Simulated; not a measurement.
# CeAl3Cu: parallel and opposed starts, part 2 of 3

A self-consistent run ends on one state, which hangs on the start. Several orders of CeAl3Cu are therefore started and their energies compared.

Plane-wave spin-polarised DFT; first run at PBE with U = 6 eV on Ce f; each input names its own settings.

So far, largest site moment (μB): step 2 (run 1 (ferro +)) 0.987.

In doubt: a part-filled 4f shell, where there is one, can sit in one of many states, so energies may not be the lowest and differences between runs may mislead.

## 3. Run 2 (antiferro q=(1/2,1/2,1/2) +−)

Level of this step: PBE with U = 6 eV on Ce f; plane-wave spin-polarised DFT, collinear, default PAW files, self-consistent single point.

Wavevectors q are in fractions of the reciprocal vectors of the first cell as typed.

Opposed moments come next; the k mesh has the same density, so that energies compare.

To compare like with like, the orbital state of the lowest run so far is carried over.

This order needs a doubled cell of 10 atoms.

Input file input.yaml:

```yaml
crystal:
  lattice:
    - [-4.2266496, 4.2266496, 10.62359006]
    - [0.0, 0.0, 10.62359006]
    - [0.0, 4.2266496, 0.0]
  atoms:
    - { symbol: Ce, position: [0.0, 0.98403421, 0.0], spin: 1.0 }
    - { symbol: Ce, position: [0.5, 0.98403421, 0.0], spin: -1.0 }
    - { symbol: Al, position: [0.0, 0.39268783, 0.0] }
    - { symbol: Al, position: [0.5, 0.39268783, 0.0] }
    - { symbol: Al, position: [0.5, 0.73473363, 0.5] }
    - { symbol: Al, position: [0.0, 0.73473363, 0.5] }
    - { symbol: Al, position: [0.0, 0.23473363, 0.5] }
    - { symbol: Al, position: [0.5, 0.23473363, 0.5] }
    - { symbol: Cu, position: [0.0, 0.61810068, 0.0] }
    - { symbol: Cu, position: [0.5, 0.61810068, 0.0] }
magnetization:
  spin_polarized: true
kpoints:
  mp_grid: { grid: [8, 16, 16] }
hamiltonian:
  xc: pbe
  hubbard:
    occupation_matrices:
      a0_more:
        matrix:
          - [0.0045, 0.0, 0.0, 0.0, 0.0, 0.0, 0.0]
          - [0.0, 0.0033, 0.0, 0.0, 0.0, 0.0009, 0.0]
          - [0.0, 0.0, 0.0033, 0.0, 0.0, 0.0, -0.0009]
          - [0.0, 0.0, 0.0, 0.0046, 0.0, 0.0, 0.0]
          - [0.0, 0.0, 0.0, 0.0, 0.988, 0.0, 0.0]
          - [0.0, 0.0009, 0.0, 0.0, 0.0, 0.0035, 0.0]
          - [0.0, 0.0, -0.0009, 0.0, 0.0, 0.0, 0.0035]
      a0_less:
        matrix:
          - [0.0042, 0.0, 0.0, 0.0, 0.0, 0.0, 0.0]
          - [0.0, 0.0031, 0.0, 0.0, 0.0, 0.0008, 0.0]
          - [0.0, 0.0, 0.0031, 0.0, 0.0, 0.0, -0.0008]
          - [0.0, 0.0, 0.0, 0.0044, 0.0, 0.0, 0.0]
          - [0.0, 0.0, 0.0, 0.0, 0.0038, 0.0, 0.0]
          - [0.0, 0.0008, 0.0, 0.0, 0.0, 0.0033, 0.0]
          - [0.0, 0.0, -0.0008, 0.0, 0.0, 0.0, 0.0033]
    sites:
      - { site: 0, l: f, u_eff: 6.0, starting_ns: [{ spin: up, occupation_matrix: a0_more }, { spin: down, occupation_matrix: a0_less }] }
      - { site: 1, l: f, u_eff: 6.0, starting_ns: [{ spin: up, occupation_matrix: a0_less }, { spin: down, occupation_matrix: a0_more }] }
scf:
  occupations: { method: fermi_dirac, width: 0.1 }
  lower_state_search: "off"
checkpoint:
  write: ground.run
  compress: false
  write_wavefunctions: false
  write_every: 100000
output:
  write_density: true
  write_potential: true
  elf: true
  volumetric_format: npy
```

The run is started by

```console
> dft run input.yaml --threads 4 --pin off --max-ram 8192MiB --backend cpu --events-out ev --progress --plain --runs-dir out
```

Numbers of over 12 decimals in the logs are rounded to 6 here.

What it wrote:

```text
[...]
band count auto-derived: 59, from the close of a first SCF at 51 (N_el = 80.0; filled up to band 40; 51 by the electrons, moments and atoms)
[...]
Crystal: 10 atoms, lattice volume = 189.786 Å³
Basis set: ecut = 420 eV, 3671 PW (Γ), FFT grids on a1−a2, a2, a3
Bands: 51, of which v1, the nominal top of the filled ones, is band 40 counted from 1 (39 counted from 0)
Symmetry: 8 space group operations
[...]
k-points: 205 of 2048 (time reversal used)
[...]
Starting moments: Σ|m| = 2 μB on 2 of 10 sites
Starting magnetic order: antiferromagnet; a translation exchanges its spin sublattices: spin-degenerate at every k-point
[...]
SCF iter   1: F=—  HF=-29640.905915 eV  |F-HF|=—  |Δ(HF+E_count)|=         —  Δρ=1.56e-1 (↑1.56e-1 ↓1.56e-1)  dr2=1.37e2  dr2_m=5.12e-1  M=0.000 μB ∫|m|=1.310 μB  β_m=0.30  ethr=3.10e-3  ⟨swp⟩=10.5  Hψ=56950  notcnv=0
[...]
SCF iter   5: F=—  HF=-29629.841425 eV  |F-HF|=—  |Δ(HF+E_count)|=   1.14e-1  Δρ=1.45e-2 (↑1.45e-2 ↓1.45e-2)  dr2=1.05e0  dr2_m=7.79e-4  M=0.000 μB ∫|m|=2.193 μB  β_m=0.30  ethr=1.92e-3  ⟨swp⟩=10.2  Hψ=35493  notcnv=0  defer=283
[...]
spin-set hold released at iteration 5 (site moments contracting): the magnetisation degrees of freedom join the quasi-Newton model from the next iteration; the mixer history was flushed
SCF iter   6: F=—  HF=-29629.762876 eV  |F-HF|=—  |Δ(HF+E_count)|=   7.85e-2  Δρ=2.78e-3 (↑2.78e-3 ↓2.78e-3)  dr2=3.70e-2  dr2_m=4.19e-4  M=0.000 μB ∫|m|=2.194 μB  β_m=0.30  ethr=1.32e-3  ⟨swp⟩=3.8  Hψ=21139  notcnv=0  defer=189
[...]
SCF iter  13: F=-29629.762276 eV  HF=-29629.762276 eV  |F-HF|=3.59e-8  |Δ(HF+E_count)|=   1.13e-7  Δρ=3.05e-6 (↑3.05e-6 ↓3.05e-6)  dr2=5.69e-8  dr2_m=2.26e-11  M=0.000 μB ∫|m|=2.188 μB  ethr=1.25e-10  ⟨swp⟩=18.0  Hψ=70623  notcnv=0
SCF 1, on 51 bands, converged in 13 iterations: F = -29629.762276 eV; the run's SCF on all bands comes behind
[...]
The result of the SCF on 51 bands, without forces or a stress, told ahead of the SCF on all bands, whose result is the run's:
SCF converged after 13 iterations
Magnetization: 0.0000 μB (40.0000 up, 40.0000 down)
Absolute magnetization: 2.1568 μB (∫|ρ↑−ρ↓|, with the PAW one-centre terms)
[...]
Per-site moments (μB) at R_I (Å): [(0.986207, 1.296196), (-0.986207, 1.296196), (0.00162269, 0.987811), (-0.00162269, 0.987811), (0.000375287, 1.010533), (-0.000375287, 1.010533), (0.000375287, 1.010533), (-0.000375287, 1.010533), (0.00220444, 0.987811), (-0.00220444, 0.987811)]
Free energy (F): -29629.762276 eV
[...]
Internal energy: -29629.676795 eV  (E = F + TS)
E sigma→0 (E₀):  -29629.719535 eV
Entropy (-TS):   -0.085481 eV (-8.548 meV/atom)
Fermi energy:    10.375558 eV
[...]
--- Specified on-site occupations, and those of the state reported ---
  electrons in the specified blocks: 2.0718 specified, 2.0718 found
  site 1 (l=f) ↓: largest change of an orbital's occupation 0.0001; electrons 1.0107 specified, 1.0107 found; spectral distance 0.0001
  site 0 (l=f) ↑: largest change of an orbital's occupation 0.0001; electrons 1.0107 specified, 1.0107 found; spectral distance 0.0001
[...]
--- Band table (eV; the first three rows and the last of 410) ---
  k-point 0 ↑: bands = [... 36 lower, 9.2035, 9.3556, 10.4785, 11.2581, 11.2950, 11.4953, 11.4953, 12.1400, ... 7 higher]
  k-point 1 ↑: bands = [... 36 lower, 9.5900, 9.8565, 10.6163, 11.2524, 11.4088, 11.4541, 11.5012, 11.5549, ... 7 higher]
  k-point 2 ↑: bands = [... 36 lower, 9.6732, 10.4989, 10.5259, 10.7988, 10.8143, 11.4383, 11.5317, 11.9448, ... 7 higher]
  k-point 204 ↓: bands = [... 36 lower, 8.3724, 8.9404, 8.9404, 8.9605, 8.9605, 11.2068, 11.3843, 13.4771, ... 7 higher]
Bands: 59, of which v1, the nominal top of the filled ones, is band 40 counted from 1 (39 counted from 0)
[...]
Starting moments: Σ|m| = 2 μB on 2 of 10 sites; this step starts from the density that it was given
iter 1 solved again at ethr=3.48e-7 eV; its pass at ethr=3.10e-3 eV (dr2=2.79e-4 eV) is discarded
SCF iter   1: F=—  HF=-29629.762276 eV  |F-HF|=—  |Δ(HF+E_count)|=         —  Δρ=3.13e-6 (↑3.13e-6 ↓3.13e-6)  dr2=6.41e-8  dr2_m=3.07e-11  M=0.000 μB ∫|m|=2.188 μB  β_m=0.30  ethr=3.48e-7  ⟨swp⟩=4.0  Hψ=85626  notcnv=0
eigensolver tolerance schedule: the retry pair's looser diagonalisation over-reported the residual by 4346.97 of it (diagonalisation noise at 0.96 of the residual, at the tolerance the schedule requests for it); recorded, not acted on — ethr = c·dr2/N_el stays at c = 1.0e-1
[...]
SCF iter   2: F=-29629.762276 eV  HF=-29629.762276 eV  |F-HF|=5.78e-9  |Δ(HF+E_count)|=   3.60e-7  Δρ=9.86e-7 (↑9.86e-7 ↓9.86e-7)  dr2=1.15e-8  dr2_m=1.43e-11  M=0.000 μB ∫|m|=2.188 μB  ethr=8.01e-11  ⟨swp⟩=10.5  Hψ=56614  notcnv=0
SCF 2 converged in 2 iterations: F = -29629.762276 eV  dr2 = 1.15e-8
SCF converged after 15 iterations (13 of them on 51 bands)
Magnetization: 0.0000 μB (40.0000 up, 40.0000 down)
Absolute magnetization: 2.1568 μB (∫|ρ↑−ρ↓|, with the PAW one-centre terms)
[...]
Per-site moments (μB) at R_I (Å): [(0.986208, 1.296196), (-0.986208, 1.296196), (0.00162268, 0.987811), (-0.00162268, 0.987811), (0.000375281, 1.010533), (-0.000375281, 1.010533), (0.000375281, 1.010533), (-0.000375281, 1.010533), (0.00220427, 0.987811), (-0.00220427, 0.987811)]
Free energy (F): -29629.762276 eV
[...]
Internal energy: -29629.676795 eV  (E = F + TS)
E sigma→0 (E₀):  -29629.719535 eV
Entropy (-TS):   -0.085481 eV (-8.548 meV/atom)
Fermi energy:    10.375550 eV
[...]
--- Specified on-site occupations, and those of the state reported ---
  electrons in the specified blocks: 2.0718 specified, 2.0718 found
[...]
--- Band table (eV; the first three rows and the last of 410) ---
  k-point 0 ↑: bands = [... 36 lower, 9.2034, 9.3556, 10.4785, 11.2581, 11.2950, 11.4953, 11.4953, 12.1400, ... 15 higher]
  k-point 1 ↑: bands = [... 36 lower, 9.5900, 9.8565, 10.6163, 11.2524, 11.4088, 11.4541, 11.5012, 11.5549, ... 15 higher]
  k-point 2 ↑: bands = [... 36 lower, 9.6732, 10.4989, 10.5259, 10.7988, 10.8143, 11.4383, 11.5317, 11.9448, ... 15 higher]
  k-point 204 ↓: bands = [... 36 lower, 8.3724, 8.9404, 8.9404, 8.9605, 8.9605, 11.2068, 11.3843, 13.4771, ... 15 higher]
Occupation matrices written to <dir>
```

Run time: 2.6 min. Hardware: 4 threads of Arm Neoverse V2, shared host; peak memory 3.3 GiB; 10 min of CPU time.

Site moment by atom:

```tsv
atom	site moment (μB)
Ce1	0.986
Ce2	-0.986
Al3	0.002
Al4	-0.002
Al5	0.000
Al6	0.000
Al7	0.000
Al8	0.000
Cu9	0.002
Cu10	-0.002
```

The run ends antiferromagnetic, with moments up to 0.986 μB.

## 4. Run 3 (antiferro q=(0,1/2,0) +−)

The shells start from the occupation matrices of the lowest run so far, in the hope that the orders share one orbital state.

The cell is doubled to 10 atoms to hold this order.

This run holds the same structure in another cell (a 12.190 → 6.095 Å, b 10.624 → 12.190 Å, c 4.227 → 6.095 Å, α 90.0 → 139.4°, β 69.7 → 139.4°, γ 29.4 → 58.7°).

input.yaml, the sections that differ from step 3:

```yaml
crystal:
  lattice:
    - [-2.1133248, 2.1133248, 5.31179503]
    - [4.2266496, -4.2266496, 10.62359006]
    - [2.1133248, 2.1133248, -5.31179503]
  atoms:
    - { symbol: Ce, position: [0.98403421, 0.492017105, 0.0], spin: 1.0 }
    - { symbol: Ce, position: [0.98403421, 0.992017105, 0.0], spin: -1.0 }
    - { symbol: Al, position: [0.39268783, 0.196343915, 0.0] }
    - { symbol: Al, position: [0.39268783, 0.696343915, 0.0] }
    - { symbol: Al, position: [0.23473363, 0.367366815, 0.5] }
    - { symbol: Al, position: [0.23473363, 0.867366815, 0.5] }
    - { symbol: Al, position: [0.73473363, 0.117366815, 0.5] }
    - { symbol: Al, position: [0.73473363, 0.617366815, 0.5] }
    - { symbol: Cu, position: [0.61810068, 0.30905034, 0.0] }
    - { symbol: Cu, position: [0.61810068, 0.80905034, 0.0] }
kpoints:
  mp_grid: { grid: [16, 8, 16] }
# magnetization, hamiltonian, scf, checkpoint: as in step 3
# output: removed
```

What it wrote:

```text
basis.fft_grid_basis auto: the FFT boxes are laid along the combinations [[1, 0, 1], [0, 1, 2], [0, 0, 1]] of the cell's own vectors, 4.227, 8.453 and 6.095 Å long. The dense box has 30×60×45 points. Along the cell's own vectors, as sized, it would have 45×90×45, 2.25 times as many. Of the 2 symmetry operations that the crystal satisfies within crystal.symmetry.tolerance (time reversal apart; of a slab, those that ke [...]
[...]
SCF iter  10: F=—  HF=-29629.762509 eV  |F-HF|=—  |Δ(HF+E_count)|=   7.39e-5  Δρ=1.12e-4 (↑1.12e-4 ↓1.12e-4)  dr2=7.27e-5  dr2_m=1.95e-8  M=0.000 μB ∫|m|=2.196 μB  β_m=0.80  ethr=4.82e-7  ⟨swp⟩=3.1  Hψ=55434  notcnv=0  defer=378
SCF iter  11: F=—  HF=-29629.762638 eV  |F-HF|=—  |Δ(HF+E_count)|=   1.29e-4  Δρ=2.23e-5 (↑2.23e-5 ↓2.23e-5)  dr2=3.84e-6  dr2_m=8.16e-9  M=0.000 μB ∫|m|=2.196 μB  β_m=0.90  ethr=9.09e-8  ⟨swp⟩=2.9  Hψ=52650  notcnv=0  defer=371
SCF iter  12: F=—  HF=-29629.762637 eV  |F-HF|=—  |Δ(HF+E_count)|=   3.90e-7  Δρ=5.02e-6 (↑5.02e-6 ↓5.02e-6)  dr2=3.08e-7  dr2_m=2.89e-9  M=0.000 μB ∫|m|=2.196 μB  β_m=0.87  ethr=4.80e-9  ⟨swp⟩=2.3  Hψ=49902  notcnv=0  defer=369
```

Elapsed: 4.3 min, on 4 threads; peak memory 6.7 GiB.

Residual by cycle:

cycle, log10 residual and a bar from the least value:
```
        1        2.1 ##############################
        2        1.3 ###########################
        3        0.2 #######################
        4        0.2 #######################
        5        0.0 #######################
        6       -1.4 ##################
        7       -1.1 ###################
        8       -2.4 ##############
        9       -3.4 ###########
       10       -4.1 ########
       11       -5.4 ####
       12       -6.5
```

The run was cut off at its time limit.

After 12 cycles the residual stands at 3.1e-7.

## 5. Order 4, typed as antiferro q=(0,0,1/2) +−

The density is converged from the given moments; the state reached depends on that start.

To compare like with like, the orbital state of the lowest run so far is carried over.

The cell is doubled to 10 atoms to hold this order.

This run holds the same structure in another cell (a 12.190 → 6.095 Å, b 10.624 → 6.095 Å, c 4.227 → 12.190 Å, α 90.0 → 139.4°, β 69.7 → 139.4°, γ 29.4 → 58.7°).

input.yaml, the sections that differ from step 4:

```yaml
crystal:
  lattice:
    - [-2.1133248, 2.1133248, 5.31179503]
    - [2.1133248, -2.1133248, 5.31179503]
    - [4.2266496, 4.2266496, -10.62359006]
  atoms:
    - { symbol: Ce, position: [0.98403421, 0.98403421, 0.0], spin: 1.0 }
    - { symbol: Ce, position: [0.98403421, 0.98403421, 0.5], spin: -1.0 }
    - { symbol: Al, position: [0.39268783, 0.39268783, 0.0] }
    - { symbol: Al, position: [0.39268783, 0.39268783, 0.5] }
    - { symbol: Al, position: [0.23473363, 0.73473363, 0.25] }
    - { symbol: Al, position: [0.23473363, 0.73473363, 0.75] }
    - { symbol: Al, position: [0.73473363, 0.23473363, 0.25] }
    - { symbol: Al, position: [0.73473363, 0.23473363, 0.75] }
    - { symbol: Cu, position: [0.61810068, 0.61810068, 0.0] }
    - { symbol: Cu, position: [0.61810068, 0.61810068, 0.5] }
kpoints:
  mp_grid: { grid: [16, 16, 8] }
# magnetization, hamiltonian, scf, checkpoint: as in step 4
```

What it wrote:

```text
[...]
Crystal: 10 atoms, lattice volume = 189.786 Å³
Basis set: ecut = 420 eV, 3695 PW (Γ), FFT grids on a1+a2+a3, a2, −a1+a2
Bands: 51, of which v1, the nominal top of the filled ones, is band 40 counted from 1 (39 counted from 0)
Symmetry: 4 space group operations
[...]
k-points: 333 of 2048 (time reversal used)
[...]
k-point 1 ↑: bands = [... 36 lower, 8.6816, 9.0060, 9.2828, 9.5902, 11.4075, 11.5055, 12.2592, 12.3432, ... 15 higher]
  k-point 2 ↑: bands = [... 36 lower, 8.9087, 9.1893, 9.3147, 9.6735, 10.5269, 11.9442, 12.3493, 12.4155, ... 15 higher]
  k-point 332 ↓: bands = [... 36 lower, 9.7053, 10.0401, 10.0588, 10.4837, 10.5816, 11.3302, 11.4368, 11.8333, ... 15 higher]
Occupation matrices written to <dir>
[key lines of the parts left out:]
SCF converged after 15 iterations (13 of them on 51 bands)
Magnetization: 0.0000 μB (40.0000 up, 40.0000 down)
Free energy (F): -29629.762826 eV
Fermi energy:    10.376016 eV
```

The job ended after 4 min (4 threads; peak memory 5.1 GiB).

The run ends antiferromagnetic, with moments up to 0.990 μB.

(Continued in part 3 of 3.)

[Logs and program files are shortened in this print: banners, set-up blocks, solver, clock and traceback lines can be left out without a mark of their own.]

[Logs are printed without paths, hosts, clocks, repeated set-up lines and the standing remarks that a program may print on its own settings, such as how far it seeks lower states.]

[Hosts, paths, dates, database ids (printed as entryN), source tags and the programs' standing remarks are cut or masked in the printed files.]

[Where a cell is said to come from a database of computed structures, the database is the Materials Project.]
